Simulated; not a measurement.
# Quasiparticle gap of Ga2Se3 (Cc), part 2 of 2

How far does one-shot GW move the LDA gap of Ga2Se3 (Cc)?

LDA, then G0W0 on it, plane waves, PAW. Known limits of the many-body steps: finite bands, screening cutoff and k mesh; no spin-orbit coupling in G0W0; d shells not analysed.

So far. Step 2 (Bands along the symmetry lines): Over mesh and path the gap is 0.989 eV, direct, at k = Γ.

**3. G0W0 on the 4×4×4 mesh**

G0W0 replaces the xc potential by a self-energy built once from the orbitals of the start. Levels are corrected in the window of bands that the input names, at points of the mesh.

This step: G0W0 on LDA, plane waves, PAW.

Contents of input.yaml:

```yaml
crystal:
  lattice:
    - [3.33, -5.825, 0.0]
    - [3.33, 5.825, 0.0]
    - [-2.0713146338, 0.0, 6.3297121331]
  atoms:
    - { symbol: Ga, position: [0.2131, 0.7267, 0.9967] }
    - { symbol: Ga, position: [0.7267, 0.2131, 0.4967] }
    - { symbol: Ga, position: [0.5798, 0.4202, 0.0] }
    - { symbol: Ga, position: [0.4202, 0.5798, 0.5] }
    - { symbol: Se, position: [0.6161, 0.1017, 0.1073] }
    - { symbol: Se, position: [0.1017, 0.6161, 0.6073] }
    - { symbol: Se, position: [0.2504, 0.414, 0.1116] }
    - { symbol: Se, position: [0.414, 0.2504, 0.6116] }
    - { symbol: Se, position: [0.9481, 0.7895, 0.1368] }
    - { symbol: Se, position: [0.7895, 0.9481, 0.6368] }
kpoints:
  mp_grid: { grid: [4, 4, 4] }
hamiltonian:
  xc: lda
  pseudopotentials: { kind: paw, source: dft }
scf:
  occupations: { method: fixed }
gw:
  n_empty_bands: 1460
  ecut_chi: 190.0
  qp_bands: [v3, c3]
  qp_kpoints: band_edges
  screening: { model: contour_deformation }
```

Command:

```sh
$ dft run input.yaml --threads 16 --pin off --max-ram 82944MiB --backend cuda --events-out ev --progress --plain --runs-dir out --devices 1 --max-vram 78GiB
```

Numbers of over 12 decimals in the logs are rounded to 6 here.

The log of the run:

```text
GPUs: using 1 of 1 available (devices: 1).
[...]
concurrent solve slots: 12 of 16 are kept, ahead of what memory takes: no pass of the eigensolver takes more rounds on 12
[...]
Crystal: 10 atoms, lattice volume = 245.558 Å³
Basis set: ecut = 1020 eV, 18225 PW (Γ)
Bands: 108, of which v1, the nominal top of the filled ones, is band 90 counted from 1 (89 counted from 0)
Symmetry: 2 space group operations
[...]
k-points: 24 of 64 (time reversal used)
[...]
SCF iter   1: F=—  HF=-65662.596665 eV  |F-HF|=—  |Δ(HF+E_count)|=         —  Δρ=9.20e-2  dr2=1.70e1  ethr=3.10e-3  ⟨swp⟩=5.0  Hψ=8071  notcnv=0  defer=344
[...]
SCF iter   6: F=—  HF=-65657.085151 eV  |F-HF|=—  |Δ(HF+E_count)|=   3.34e-4  Δρ=2.42e-4  dr2=1.54e-4  ethr=1.09e-6  ⟨swp⟩=2.0  Hψ=4055  notcnv=0  defer=384
[...]
SCF iter   8: F=—  HF=-65657.085200 eV  |F-HF|=—  |Δ(HF+E_count)|=   2.03e-6  Δρ=4.75e-5  dr2=2.02e-6  ethr=9.57e-9  ⟨swp⟩=2.0  Hψ=4606  notcnv=0  defer=339
[...]
SCF iter  10: F=-65657.085200 eV  HF=-65657.085200 eV  |F-HF|=1.26e-8  |Δ(HF+E_count)|=   5.94e-9  Δρ=4.90e-6  dr2=2.94e-8  ethr=5.56e-11  ⟨swp⟩=12.1  Hψ=12834  notcnv=0
SCF 1 converged in 10 iterations: F = -65657.085200 eV  dr2 = 2.94e-8
[...]
NSCF: frozen V_eff on 24 k-points
[...]
SCF converged after 10 iterations
[...]
7    91     10.0838   -10.0033    -4.0214   -14.4635  0.7700    10.5270    10.5225  root
     7    92     10.2369   -10.4571    -4.1287   -15.0581  0.7658    10.7149    10.7092  root
     7    93     10.3405    -9.6259    -4.1379   -14.2165  0.7689    10.7984    10.7932  root
     8    88      6.3266   -17.4213     1.7874   -15.0123  0.7389     5.6914     5.7050  root
     8    89      6.9156   -17.1248     1.8726   -14.6269  0.7304     6.2745     6.2903  root
     8    90      7.4329   -17.4954     1.6130   -15.2669  0.7409     6.8051     6.8175  root
     8    91      9.8050    -9.5375    -3.8985   -13.8519  0.7748    10.2247    10.2209  root
     8    92      9.8965   -10.0015    -3.9811   -14.4288  0.7717    10.3474    10.3428  root
     8    93     10.2415   -10.5628    -4.1461   -15.1799  0.7653    10.7181    10.7125  root
     9    88      6.5335   -17.6988     1.6846   -15.3930  0.7431     5.9000     5.9123  root
     9    89      6.9368   -16.9866     1.8530   -14.5145  0.7298     6.3021     6.3177  root
     9    90      7.2379   -17.3280     1.7777   -14.9153  0.7358     6.5884     6.6030  root
     9    91      9.1944   -10.1512    -3.7483   -14.3363  0.7771     9.6350     9.6312  root
     9    92      9.5862    -9.6516    -3.8530   -13.9324  0.7753    10.0178    10.0140  root
     9    93      9.8953    -7.0380    -3.8388   -11.1724  0.7877    10.1927    10.1909  root
    10    88      6.2357   -17.4374     1.8156   -15.0021  0.7367     5.6018     5.6159  root
    10    89      7.2133   -17.6383     1.6491   -15.3691  0.7414     6.5805     6.5932  root
    10    90      7.5380   -17.5171     1.7032   -15.1767  0.7390     6.8873     6.9010  root
    10    91      9.6947   -10.4626    -3.9478   -14.8806  0.7725    10.1698    10.1649  root
    10    92     10.2713    -9.5607    -4.0804   -14.0763  0.7700    10.7111    10.7065  root
    10    93     10.4672    -9.9999    -4.2097   -14.6839  0.7654    10.9475    10.9415  root
    11    88      6.3167   -17.7221     1.6288   -15.4909  0.7438     5.7024     5.7143  root
    11    89      7.3374   -17.7310     1.6543   -15.4476  0.7416     6.6954     6.7083  root
    11    90      7.3879   -17.3062     1.7170   -14.9611  0.7375     6.7462     6.7599  root
    11    91      9.7402   -10.5101    -3.9786   -14.9601  0.7714    10.2166    10.2116  root
    11    92      9.9612   -10.7862    -3.9694   -15.2110  0.7679    10.4214    10.4166  root
    11    93     10.1393    -9.4816    -4.0540   -13.9773  0.7715    10.5856    10.5810  root
    14    88      6.4594   -17.5559     1.7160   -15.2229  0.7413     5.8296     5.8425  root
    14    89      6.9674   -17.2737     1.7401   -14.9211  0.7359     6.3411     6.3549  root
    14    90      7.4825   -17.3285     1.6996   -14.9995  0.7381     6.8396     6.8531  root
    14    91      9.6761   -10.7886    -3.8622   -15.0990  0.7715    10.1286    10.1243  root
    14    92     10.0766   -10.3416    -4.0736   -14.8755  0.7671    10.5420    10.5368  root
    14    93     10.2103    -9.8266    -4.0868   -14.3666  0.7692    10.6686    10.6635  root
    15    88      6.7542   -17.7451     1.6040   -15.5295  0.7448     6.1307     6.1426  root
    15    89      7.1321   -17.5240     1.6913   -15.2094  0.7392     6.4955     6.5088  root
    15    90      7.4292   -17.4680     1.6462   -15.1989  0.7402     6.7935     6.8064  root
    15    91      9.3374   -10.1708    -3.8343   -14.4498  0.7755     9.7862     9.7821  root
    15    92      9.7141   -10.5181    -3.8947   -14.8685  0.7719    10.1743    10.1698  root
    15    93      9.8708    -9.3812    -3.9536   -13.7724  0.7738    10.3127    10.3084  root
    18    88      6.9598   -17.6248     1.6181   -15.3951  0.7426     6.3358     6.3482  root
[...]
19    88      6.6887   -17.5302     1.6119   -15.3147  0.7429     6.0731     6.0852  root
    19    89      7.0427   -17.4410     1.7144   -15.1071  0.7382     6.4096     6.4232  root
    19    90      7.3103   -17.4058     1.7102   -15.0684  0.7381     6.6693     6.6830  root
    19    91     10.0139   -11.3344    -3.9677   -15.7547  0.7648    10.4715    10.4666  root
    19    92     10.2472   -10.7048    -4.0606   -15.2269  0.7645    10.7140    10.7087  root
    19    93     10.3602   -10.2626    -4.2162   -14.9553  0.7648    10.8427    10.8367  root
    21    88      6.5656   -17.8234     1.5834   -15.6410  0.7459     5.9556     5.9666  root
    21    89      7.0756   -17.5847     1.6744   -15.2945  0.7397     6.4468     6.4598  root
    21    90      7.5836   -17.6729     1.6557   -15.3790  0.7410     6.9322     6.9455  root
    21    91      9.3030   -10.4085    -3.8079   -14.6813  0.7766     9.7723     9.7679  root
    21    92      9.5648    -8.9911    -3.8988   -13.2906  0.7773     9.9690     9.9656  root
    21    93      9.8875    -7.3436    -3.8520   -11.5206  0.7858    10.2146    10.2124  root
```

Elapsed: 18 min, on 1 × NVIDIA GB200 (shared by 2 runs) with 16 threads of Arm Neoverse V2, shared host; peak memory 23 GiB; 38 min of CPU time.

Numbers from this step:

- bands summed: 1550
- RPA ε∞ on this mesh (eigenvalues): 8.322, 8.542, 9.674
- plane waves in the screening matrix: 1457
- q-points in the mesh: 64
- G0W0 gap over the corrected points: 2.064 eV
- k of the valence top: 0, 0, 0
- k of the conduction bottom: 0, 0, 0
- starting gap on the mesh: 0.9904 eV
- Z at the valence top: 0.7451
- Z at the conduction bottom: 0.7797
- least direct G0W0 gap over the corrected points: 2.064 eV

Over 17 of 24 irreducible mesh points the G0W0 gap is 2.064 eV, direct, at k = Γ. The LDA gap of this run on the mesh is 0.990 eV. The two states that bound the G0W0 gap lie that far apart at the start, so the correction of the gap is 2.064 − 0.990 = +1.074 eV. The start of this run differs from the step before in files (soft_2 PAW and hard PAW) and plane-wave cutoff (420 eV and 1020 eV).

Labels follow the order of the start: v1 is the top filled band, c1 the lowest empty one; levels that stay degenerate share a row, the window can cut a multiplet, doubted levels are not marked in this list, bands outside the window were not corrected, and the list may be a part of the corrected levels. The levels before and after the correction (eV, zero at the valence-band top of each column):

|  | conduction bottom | valence top |
| --- | --- | --- |
| Kohn-Sham | 0.99 | 0.00 |
| G0W0 | 2.06 | 0.00 |

|  | level | occupation | energy (eV) |
| --- | --- | --- | --- |
| Kohn-Sham | Γ v3 | 2 | -0.509 |
| Kohn-Sham | Γ v2 | 2 | -0.187 |
| Kohn-Sham | Γ v1 | 2 | 0.000 |
| Kohn-Sham | Γ c1 | 0 | 0.990 |
| Kohn-Sham | Γ c2 | 0 | 1.604 |
| Kohn-Sham | Γ c3 | 0 | 2.401 |
| G0W0 | Γ v3 | 2 | -0.487 |
| G0W0 | Γ v2 | 2 | -0.178 |
| G0W0 | Γ v1 | 2 | 0.000 |
| G0W0 | Γ c1 | 0 | 2.064 |
| G0W0 | Γ c2 | 0 | 2.688 |
| G0W0 | Γ c3 | 0 | 3.444 |

The parts of the quasiparticle energy for the two states that bound the G0W0 gap, in eV on the run's own scale (QP = start + Σx + Σc − Vxc, with Σc at the quasiparticle energy):

| edge | k | band | start | Σx | Σc | Vxc | Z | QP |
| --- | --- | --- | --- | --- | --- | --- | --- | --- |
| valence top | Γ | 90 | 7.750 | −17.862 | 1.508 | −15.732 | 0.745 | 7.128 |
| conduction bottom | Γ | 91 | 8.741 | −10.819 | −3.598 | −14.869 | 0.780 | 9.192 |

**4. The runs together**

Each gap is the least one over the points named; times are wall times on shared hosts, not benchmarks. A G0W0 time includes the run's own self-consistent start. Rows marked * are further runs, not shown as steps, whose inputs differ from the G0W0 step on the same start in the columns given; solver thresholds can differ too.

```
    level   mesh       files, cutoff  bands summed, screening                            points  gap (eV)  valence top  conduction bottom  least direct gap (eV)     time
      LDA  4×4×4  soft_2 PAW, 420 eV                        -                     mesh and path     0.989            Γ                  Γ                  0.989    1.8 s
G0W0@LDA*  4×4×4   hard PAW, 1020 eV              822, 120 eV  17 of 24 irreducible mesh points     2.077            Γ                  Γ                  2.077  4.1 min
 G0W0@LDA  4×4×4   hard PAW, 1020 eV             1550, 190 eV  17 of 24 irreducible mesh points     2.064            Γ                  Γ                  2.064   18 min
```

**5. Results**

- LDA gap over mesh and path: 0.989 eV, direct, at k = Γ
- G0W0@LDA gap over 17 of 24 irreducible mesh points: 2.064 eV, direct, at k = Γ
- GW settings: 4×4×4 mesh, 1460 empty bands, screening to 190 eV, hard PAW files
- known limits: finite bands, screening cutoff and k mesh; no spin-orbit coupling in G0W0; d shells not analysed

What this shows: Over 17 of 24 irreducible mesh points the G0W0 gap is 2.064 eV, direct, at k = Γ. The LDA gap of this run on the mesh is 0.990 eV. The two states that bound the G0W0 gap lie that far apart at the start, so the correction of the gap is 2.064 − 0.990 = +1.074 eV. The valence state moves by 7.128 − 7.750 = −0.622 eV and the conduction state by 9.192 − 8.741 = +0.451 eV, on the run's own scale; with 822 bands the edge states move by −0.471 and +0.616 eV, so the split between the edges depends on the bands and cutoff. Both edges that LDA shows over mesh and path lie at k points where levels were corrected. Levels at other points were not corrected, so a lower G0W0 gap elsewhere in the zone is not ruled out. From 822 bands and 120 eV to 1550 bands and 190 eV the gap moves by 2.064 − 2.077 = −0.013 eV; bands and screening cutoff rise together, so their parts are not told apart. Two runs can't test a law of convergence, so the limit is not known. The G0W0 runs are scalar-relativistic. One-shot GW is known to converge slowly in bands for compounds with shallow d shells. The cell holds Ga; the filling of the d shell and its place against the gap were not analysed here. No pair of G0W0 runs that differ in the mesh alone is shown (4×4×4 is a supercell whose nearest images lie 27 Å apart), so the error from the mesh is not known here. G0W0 is shown with one set of atomic data (hard PAW), so the error from the files is not known here.

[Paths, hosts, dates, memory and timing lines, banners, echoed tables and standing remarks are left out of the program output.]

[Logs are printed without paths, hosts, clocks, repeated set-up lines and the standing remarks that a program may print on its own settings, such as how far it seeks lower states.]

[Runs of the session that timed out or met a known fault of the program may be left out.]

[Cells called generated may have been cut or substituted from an entry of the Crystallography Open Database or the Materials Project.]

[Hosts, paths, dates, database ids (printed as entryN), source tags and the programs' standing remarks are cut or masked in the printed files.]

[Where an RPA ε∞ is given, it is that of the G0W0 mesh and is not shown converged in it. Names of k-points follow the symmetry that the program found, which can be lower than the space group named. Band edges on a path are those of the sampled points; other points can move an edge, and change direct to indirect where valleys lie close.]

[Hybrid gaps are those of their k-mesh and are not shown converged in it.]
